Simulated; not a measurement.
# B_P (+2) in a 54-atom cell of BP (F-43m), part 2 of 2

How does the lattice of BP (F-43m) respond to B_P at charge +2, and which states lie at the filling edge? The model is a cell of 54 host atoms with 1 P taken out and 1 B put in.

Plane-wave PAW DFT, r2SCAN; relaxation and single points of a defect supercell at fixed charge in a uniform background.

So far. Step 2 (Geometry, r2SCAN): Among the atoms that came to bonding distance: B17–B10 1.77 Å (from 1.96); B29–B10 1.77 Å (from 1.96); B35–B10 1.77 Å (from 1.96).

## 3. Single point

Level of this step: plane-wave PAW DFT, r2SCAN; single point of a charged defect supercell on the structure relaxed with r2SCAN.

This run also reports how far each state near the gap is spread, and the spin density at the nuclei.

The input, qp2_M2.point/input.yaml:

```yaml
crystal:
  checkpoint: "../qp2_M2.relax.run"
  host: checkpoint
total_charge: 2
basis:
  ecutwfc: 500
  xc_grid: 2
hamiltonian:
  xc: r2scan
kpoints:
  mp_grid: { grid: [2, 2, 2], shift: [0.5, 0.5, 0.5] }
magnetization:
  spin_polarized: true
  initial_magnetization: 2
  spin_locking: { lock_magnetization: hard }
scf:
  occupations: { method: fixed }
  max_iter: 60
output:
  forces: true
  eigenvalues: true
  charged_corrections:
    epsilon: 9.31
    static_epsilon: 9.42
    defect_position: [0.25, 0.583333, 0.583333]
  eigenstates: { localisation: true }
  populations: true
  efg: {}
  band_densities: [{ bands: [v1, v1] }, { bands: [c1, c1] }]
  write_density: true
  write_potential: true
  volumetric_format: npy
checkpoint:
  read: "../qp2_M2.relax.run"
  write: "../qp2_M2.point.run"
  compress: false
  write_wavefunctions: false
  write_every: 100000
```

Run with:

```console
dft run input.yaml --threads 4 --pin off --max-ram 7536MiB --backend cpu --events-out ev --progress --plain --runs-dir out
```

Numbers of over 12 decimals in the logs are rounded to 6 here.

Output:

```text
[...]
crystal.checkpoint: the structure is that of <dir>, a `relax` run, at its step 12: its result, under r2scan at a charge of 2 e; 54 atoms read, 0 with a starting moment; crystal.structure_sha256 for this input is
[...]
Crystal: 54 atoms, lattice volume = 630.197 Å³
Basis set: ecut = 500 eV, 16049 PW (Γ), exchange–correlation on 144×144×144 points (8 copies of the dense FFT grid, shifted against one another)
Bands: 161, of which v1, the nominal top of the filled ones, is band 106 counted from 1 (105 counted from 0)
Symmetry: 1 space group operations
[...]
k-points: 4 of 8 (time reversal used)
[...]
Stability of the state it starts from, as read at its close in the collinear treatment: not read, because the mixer in use, unlike msr1, does not test its closes by its own steps (another_mixer); its run was given moments
Starting moments: Σ|m| = 2 μB on 54 of 54 sites; this step starts from the density that it was given
[...]
SCF iter   1: F=—  HF=-24161.374089 eV  |F-HF|=—  |Δ(HF+E_count)|=         —  Δρ=6.58e-7 (↑6.41e-7 ↓6.58e-7)  dr2=9.19e-9  dr2_τ=2.76e-11  dr2_m=1.30e-11  M=2.000 μB ∫|m|=2.067 μB  β_m=1.20  ethr=1.37e-11  ⟨swp⟩=3.0  Hψ=3030  notcnv=0
[...]
SCF iter   2: F=-24161.374089 eV  HF=-24161.374089 eV  |F-HF|=2.56e-9  |Δ(HF+E_count)|=   1.90e-9  Δρ=4.99e-7 (↑4.92e-7 ↓4.99e-7)  dr2=5.12e-9  dr2_τ=1.54e-11  dr2_m=2.31e-12  M=2.000 μB ∫|m|=2.067 μB  ethr=4.33e-12  ⟨swp⟩=7.2  Hψ=5576  notcnv=0
SCF 1 converged in 2 iterations: F = -24161.374089 eV  dr2 = 5.12e-9
[...]
this state was not tested for a lower state beside it, because the mixer in use, unlike msr1, does not test its closes by its own steps (another_mixer; see scf.mixing.algorithm and scf.lower_state_search)
SCF converged after 2 iterations
Magnetization: 2.0000 μB (107.0000 up, 105.0000 down)
Absolute magnetization: 2.0670 μB (∫|ρ↑−ρ↓|, with the PAW one-centre terms)
[...]
Per-site moments (μB) at R_I (Å): [(0.020401, 0.808069), (0.00835895, 0.808173), (0.017746, 0.806790), [... 51 left out ...]
Free energy (F): -24161.374089 eV
[...]
Internal energy: -24161.374089 eV  (E = F + TS)
E sigma→0 (E₀):  -24161.374089 eV
Fermi energy:    8.572615 (↑ 8.863356, ↓ 8.228490) eV
[...]
--- Forces (eV/Å), atoms counted from 1 ---
  atom   1  B      0.00373464     0.00288759     0.00033313
  atom   2  P     -0.00402994    -0.00587287     0.00213831
  [... 1 atom left out ...]
  atom   4  P      0.00170242    -0.01543774     0.00444278
  [... 5 atoms left out ...]
  atom  10  B      0.00777266    -0.01428626    -0.00763792
  [... 5 atoms left out ...]
  atom  16  P     -0.00194747    -0.01335410     0.00129817
  atom  17  B     -0.00131450     0.00490310     0.00158942
  [... 4 atoms left out ...]
  atom  22  P      0.00084340    -0.01091334     0.00420819
  [... 5 atoms left out ...]
  atom  28  P     -0.00945675    -0.00464253     0.00348304
  atom  29  B     -0.01180120     0.01464920     0.00354757
  [... 3 atoms left out ...]
  atom  33  B     -0.00167533     0.01097912    -0.00281395
  [... 1 atom left out ...]
  atom  35  B      0.00257641     0.01736998    -0.00309746
  [... 10 atoms left out ...]
  atom  46  P     -0.00332334    -0.00535848     0.00094959
  [... 8 atoms left out ...]
  max |Σ_I F_I| component: 1.22e-3 eV/Å
--- PAW observables at the nuclei: V_zz in 10²¹ V/m², potentials from the cell's mean, atoms counted from 1 ---
  [... 6 lines on atoms farther from the defect left out ...]
  atom   4  P  V_zz =    -0.668785   η = 0.6564   by run symmetry: allowed
            electrostatic potential = -1494.849857 V   contact ρ = 15991.226783 e/Å³   contact ρ_s (e/Å³): all electrons +0.104923, valence +0.071661
  [... 10 lines on atoms farther from the defect left out ...]
  atom  10  B  V_zz =    +3.499958   η = 0.0092   by run symmetry: allowed
[...]
atom  16  P  V_zz =    -0.581437   η = 0.5786   by run symmetry: allowed
[...]
atom  17  B  V_zz =    -0.905880   η = 0.1433   by run symmetry: allowed
[...]
atom  22  P  V_zz =    +0.809249   η = 0.3277   by run symmetry: allowed
[...]
atom  28  P  V_zz =    -0.562601   η = 0.5991   by run symmetry: allowed
[...]
atom  29  B  V_zz =    -0.924276   η = 0.1379   by run symmetry: allowed
[...]
atom  33  B  V_zz =    +2.393402   η = 0.0035   by run symmetry: allowed
[...]
atom  35  B  V_zz =    -0.885480   η = 0.0282   by run symmetry: allowed
[...]
atom  46  P  V_zz =    -0.666539   η = 0.7081   by run symmetry: allowed
[...]
--- Charged-cell corrections in eV (Makov–Payne, q = +2.000 e, ε = 9.310 of the electrons, 9.420 with the ions) ---
[...]
E_corr1          = +1.042108  (monopole, q²α_M/2εL)
  F Makov-Payne    = n/a  (the rows are of the electrons' constant alone; dft place-levels tells what screens the charge)
[...]
--- Band table (eV; the first three rows and the last of 8) ---
[...]
[... further k-points left out ...]
--- Löwdin populations: 54 sites ---
  site symbol       q [e]    m [muB]
     0      B      3.6495     0.0337
     1      P      4.2046     0.0122
  [... 1 atom left out ...]
     3      P      4.2099     0.0353
  [... 5 atoms left out ...]
     9      B      3.0490     0.2110
  [... 5 atoms left out ...]
    15      P      4.2098     0.0287
    16      B      3.5286     0.0428
  [... 4 atoms left out ...]
    21      P      4.2091     0.0330
  [... 5 atoms left out ...]
    27      P      4.2099     0.0288
    28      B      3.5288     0.0421
  [... 3 atoms left out ...]
    32      B      3.4161     0.2608
  [... 1 atom left out ...]
    34      B      3.5308     0.0768
  [... 10 atoms left out ...]
    45      P      4.2100     0.0353
  [... 8 atoms left out ...]
  spilling = 0.008223 (of n_electrons = 212.000000)
--- Band densities, each state counted as filled ---
  window                                       electrons  max residual (eV)  cut levels
  bands: [v1, v1]                    1.000000 + 1.000000             1.1e-5           0
  bands: [c1, c1]                    1.000000 + 1.000000             9.7e-6           0
```

It took 72 s on 4 threads of Arm Neoverse V1, shared host; peak memory 3 GiB.

States next to the filling edge at the first k-point, on the run's own zero (eigenstates.tsv). The participation number counts the atoms that a state is spread over, of 54; bands count from 0.

```csv
spin,band,energy (eV),occupation,participation,largest share on,share
down,99,7.551,1.00,46.1,B13,0.03
down,100,7.608,1.00,35.8,B10,0.08
down,101,7.756,1.00,42.9,B17,0.03
down,102,7.829,1.00,46.1,B7,0.04
down,103,8.041,1.00,31.9,B10,0.09
down,104,8.229,1.00,32.0,B10,0.09
down,105,8.569,0.00,44.0,B33,0.05
down,106,8.941,0.00,46.3,B10,0.05
down,107,10.044,0.00,8.9,B33,0.28
down,108,10.912,0.00,53.0,B10,0.03
down,109,11.012,0.00,51.8,P36,0.03
up,101,7.687,1.00,42.8,B17,0.03
up,102,7.732,1.00,44.6,B11,0.04
up,103,7.966,1.00,33.6,B10,0.09
up,104,8.088,1.00,39.6,B10,0.07
up,105,8.349,1.00,37.2,B33,0.08
up,106,8.863,1.00,47.9,B10,0.05
up,107,9.503,0.00,13.2,B33,0.22
up,108,10.851,0.00,51.4,B10,0.04
up,109,10.965,0.00,51.9,P30,0.02
up,110,10.982,0.00,51.9,P36,0.03
up,111,11.225,0.00,50.4,B31,0.03
```

Under r2SCAN at the first k-point of a 2×2×2 shifted mesh, the highest filled state is spin up, spread over 48 of 54 atoms, and the lowest empty one, 0.29 eV below it, is spin down, spread over 44 of 54 atoms.

Valence electrons by atom (Löwdin), nearest atoms first, with the excess over far atoms of the same element, which can also hold differences between inequivalent host sites (the log counts sites from 0):

```csv
atom,distance from the centre (Å),electrons,excess
B10,0.32,3.049,-0.594
B29,1.85,3.529,-0.114
B17,1.85,3.529,-0.114
B35,1.86,3.531,-0.112
B33,2.13,3.416,-0.227
P4,3.18,4.210,0.003
P46,3.18,4.210,0.003
P22,3.18,4.209,0.002
```

The largest moments in the atoms' spheres: B33 0.11, B10 0.08, B35 0.04, B31 0.03, B11 0.03, B5 0.03 μB.

Isotropic hyperfine couplings from the contact spin densities (Fermi contact term with core polarisation, no dipolar part), the largest:

```csv
atom,isotope,distance from the centre (Å),contact spin density (e/Å³),A (MHz)
B33,11B,2.13,0.293,31.1
P12,31P,3.19,0.213,28.5
P6,31P,3.19,0.209,28.1
P48,31P,3.19,0.208,27.9
P4,31P,3.18,0.105,14.1
P46,31P,3.18,0.104,14.0
B31,11B,4.93,0.106,11.3
B35,11B,1.86,0.102,10.8
B49,11B,4.93,0.0946,10.1
B19,11B,4.93,0.0945,10.0
```

Spin density in the ac plane at fractional y = 0.583, through the centre, with atoms of P and B within 0.45 Å of it.

Ten even steps from '_' (-0.003 e/Å³) to '@' (0.067 e/Å³), each cell a mean:
```
..____....__..::--::..........__..............____....
..______....__........____________....______....____..
________________....__________________________....____
______________......____________________________....__
________________......____________________________..__
____......::....____..____________________________....
....::--==++++++--..__..________....____________......
....--==++##@@@@%%==........__....::..........__..::::
::....--++++**@@%%++::....::..__::::::............::--
::____..::++++****==::..__....__..::....__......__..::
..______..--##%%++::..____________....________..____..
..________::==####==..__________....______________....
..________..--**%%**--..________......____________....
..__________::++%%@@**::..________....______________..
....________..::++%%##--..________....______________..
..______________::----::..______......____________....
..______..______......__________......____....____....
..______________..........________..________________..
__________________..........__________________________
____________....______________________________________
______________....__________________....____________..
..__________........______________........__________..
..__________....::......________......::....______....
..__________..::::::........____..............____....
```
Columns run along a (9.6 Å), rows up along c (9.6 Å). Atoms in or near the plane, at fractional coordinates: P at (0.25, 0.25), B at (0.24, 0.62), P at (0.25, 0.92), P at (0.58, 0.25), P at (0.58, 0.58), P at (0.58, 0.92), P at (0.92, 0.25), P at (0.92, 0.58), P at (0.92, 0.92).

Electrostatic potential energy in the ac plane at fractional y = 0.583, through the centre, with atoms of P and B within 0.45 Å of it. With pseudopotentials it is smooth inside the atoms' cores, unlike the true potential.

Ten even steps from '_' (-60 eV) to '@' (11 eV), each cell a mean:
```
%%%%%%%%**::..==##%%%%%%%%**::..--##%%%%%%%%**::..--##
%%@@@@@@##::____--%%@@@@@@##::____--##@@@@@@##::____--
**@@@@@@%%++..__..**@@@@@@%%++..__..**@@@@@@@@++..__..
**%%@@@@@@%%**====**@@@@@@@@%%**====##@@@@@@@@%%**====
%%@@@@@@@@@@@@%%%%%%@@@@@@@@@@@@%%%%%%@@@@@@@@@@@@%%%%
%%@@@@@@@@@@@@@@%%%%@@@@@@@@@@@@@@@@%%@@@@@@@@@@@@@@@@
##%%@@@@@@%%@@@@%%##%%@@@@@@@@@@@@%%##%%@@@@@@@@@@@@%%
####%%@@##++++%%%%####%%@@##****%%%%####%%@@%%****%%%%
%%%%%%@@##::..==%%%%%%%%%%**::..==##%%%%%%@@**::..--##
##@@@@@@@@++::::**@@@@@@@@##::____==%%@@@@@@##::____--
**@@@@@@@@@@**++##@@@@@@@@%%++..__::**@@@@@@@@**..__..
**@@@@@@@@@@@@@@@@@@@@@@@@@@%%**====##@@@@@@@@%%**====
%%@@@@@@@@@@@@@@@@@@@@@@@@@@@@@@%%%%%%@@@@@@@@@@@@%%%%
%%@@@@@@@@@@@@@@@@@@@@@@@@@@@@@@@@%%%%@@@@@@@@@@@@@@@@
##%%@@@@@@@@@@@@@@%%%%@@@@@@@@@@@@%%##%%@@@@@@@@@@@@%%
####%%%%##****%%%%%%%%%%@@##****%%%%####%%@@##****%%%%
%%%%%%%%**::..--##%%%%%%%%**::..--##%%%%@@%%**::..--##
%%@@@@@@##::____--%%@@@@@@##::____--##@@@@@@##::____--
**@@@@@@%%++..__::**@@@@@@%%**..__..**@@@@@@%%++..__..
##@@@@@@@@%%**====##@@@@@@@@%%**====##@@@@@@@@%%**====
%%@@@@@@@@@@@@%%%%%%@@@@@@@@@@@@%%%%%%@@@@@@@@@@@@%%%%
%%@@@@@@@@@@@@@@@@%%@@@@@@@@@@@@@@@@%%@@@@@@@@@@@@@@@@
##%%@@@@@@@@@@@@%%##%%@@@@@@@@@@@@%%##%%@@@@@@@@@@@@%%
####%%@@%%**##%%%%####%%@@%%**##%%%%####%%@@%%**##%%%%
```
Columns run along a (9.6 Å; values clipped at the 3rd and 97th percentile), rows up along c (9.6 Å). Atoms in or near the plane, at fractional coordinates: P at (0.25, 0.25), B at (0.24, 0.62), P at (0.25, 0.92), P at (0.58, 0.25), P at (0.58, 0.58), P at (0.58, 0.92), P at (0.92, 0.25), P at (0.92, 0.58), P at (0.92, 0.92).

Valence density in the ac plane at fractional y = 0.583, through the centre, with atoms of P and B within 0.45 Å of it. It is the smooth field of the valence electrons, not physical close to the nuclei.

Ten even steps from '_' (0.06 e/Å³) to '@' (0.82 e/Å³), each cell a mean:
```
##++++##@@##++%%@@**++++##@@##++%%@@##++++##@@##++%%@@
##==--==%%**..::####==--==%%**..::####==--==####..::##
**--....--**--::++**--....--**==::++**--....--**==::==
##--..__..--**%%%%**--..__..--**%%@@**--..__..--**%%%%
##==..____..--##%%**--..____..--**%%##--..____..--**%%
**++--......::==****==::..____::==****==::..____..--++
++**++==----==++****++==--::::--==++++++==--::::----==
****######****%%##**************##****++**************
##++**##@@%%++@@@@**++++##@@##==%%@@**++++##@@##++##@@
##==--==++##==++##++----++%%**..::##**==--==##**..::##
**--....::--======--....::==**==::++**--....--**==::++
**--..______..::::..______..--**%%%%**--____..--**%%%%
##--..________......________..--##%%**--..____..--**%%
**==::..____......::....____..::==****==::..__..::==**
++++==--::::::----------::::::--==++++++==--::::--==++
**++****##********++++++********####**++****##****##**
**++++##@@##==%%@@##++**##@@##==%%@@##++++##@@##==%%@@
##==--==%%**..::%%##==--++%%##..::####==--==%%**..::##
**--....--**==--++**--..::==**==::++**--....--**==::++
**--..__..--**%%%%**--..__..--**%%%%**--..__..--**%%@@
##--..____..--**%%**--..____..--**%%**--..____..--**%%
**==::..____..--++**==::..____..--++**==::..____::==**
++++==--::::----++++++==--::::--==++++++==--::::--==++
**++****************++**********##****++**********##**
```
Columns run along a (9.6 Å), rows up along c (9.6 Å). Atoms in or near the plane, at fractional coordinates: P at (0.25, 0.25), B at (0.24, 0.62), P at (0.25, 0.92), P at (0.58, 0.25), P at (0.58, 0.58), P at (0.58, 0.92), P at (0.92, 0.25), P at (0.92, 0.58), P at (0.92, 0.92).

From the caveats of place-levels on the r2SCAN run of this state at a 2×2×2 shifted mesh, each cut to its opening words:

- charge +2 (2 μB): it parts from the run at its places by a charge that spreads by about 3.2 Å along one vector (1.4 Å or more is wide), by its potential at epsilon 9.31, taken [...]
- charge +2 (2 μB): its moments are held at its close (magnetization.spin_locking), by a field of 0.147 eV a Bohr magneton, and its energy and levels are of the state that this [...]
- charge +2 (2 μB): filled levels lie above empty ones at the fixed electron count
- charge +2 (2 μB): flagged: stability check not made

## 4. Summary of results

```
charge                                                                 : +2
total moment                                                           : 2.00 μB, locked in the input
energy over the lowest state of this charge, uncorrected               : 0.27 eV
energy gained in the first finished relaxation of this state as set up : 1.62 eV, from the randomly displaced start
largest displacement from the ideal sites                              : 0.31 Å
neighbours of B10                                                      : B 1.77, B 1.77, B 1.77, B 2.44, P 2.93, P 2.93, P 2.93 Å
move of B10 off its site                                               : 0.31 Å
highest filled state at the first k-point                              : spin up, spread over 48 of 54 atoms
lowest empty state at the first k-point                                : 0.29 eV below it, spin down, spread over 44 of 54 atoms
```

In words: At charge +2 the cell relaxes by 1.62 eV from its start (a figure that depends in part on that start) in its first finished relaxation; after the last one (r2SCAN) atoms stand up to 0.31 Å from the ideal sites; at the first k-point the highest filled state is spread over 48 of 54 atoms and the lowest empty one lies 0.29 eV below it. place-levels (r2SCAN) holds charge +2 at 0 μB (lowest) and 2 μB (0.34 eV over the lowest), and puts (+2/0) at -0.10 eV (with band filling) above the valence top, with a gap of 1.41 eV. Another run of this charge, with another spin or start, lies 0.27 eV lower under r2SCAN at a 2×2×2 shifted mesh, so this is not the ground state. The energy fell by 1.618 eV from the randomly displaced start; against the sites as typed, B10 ends farthest off, by 0.31 Å, once the mean shift is taken out. Under r2SCAN the spin or a carrier reads as spread out; as far as it is, those hyperfine couplings shrink as the cell grows and aren't those of a centre alone. What this leaves open: r2SCAN makes the gap too small and tends to spread out bound carriers.

[Logs are printed without paths, hosts, clocks, repeated set-up lines and the standing remarks that a program may print on its own settings, such as how far it seeks lower states.]

[Hosts, paths, dates, database ids (printed as entryN), source tags and the programs' standing remarks are cut or masked in the printed files.]

[A defect's name tells the site on which it was built; relaxed atoms can leave that site.]

[For some hosts the program warned that the k-mesh of the response run may be too coarse for force constants and the static dielectric constant; such warnings are not shown here.]
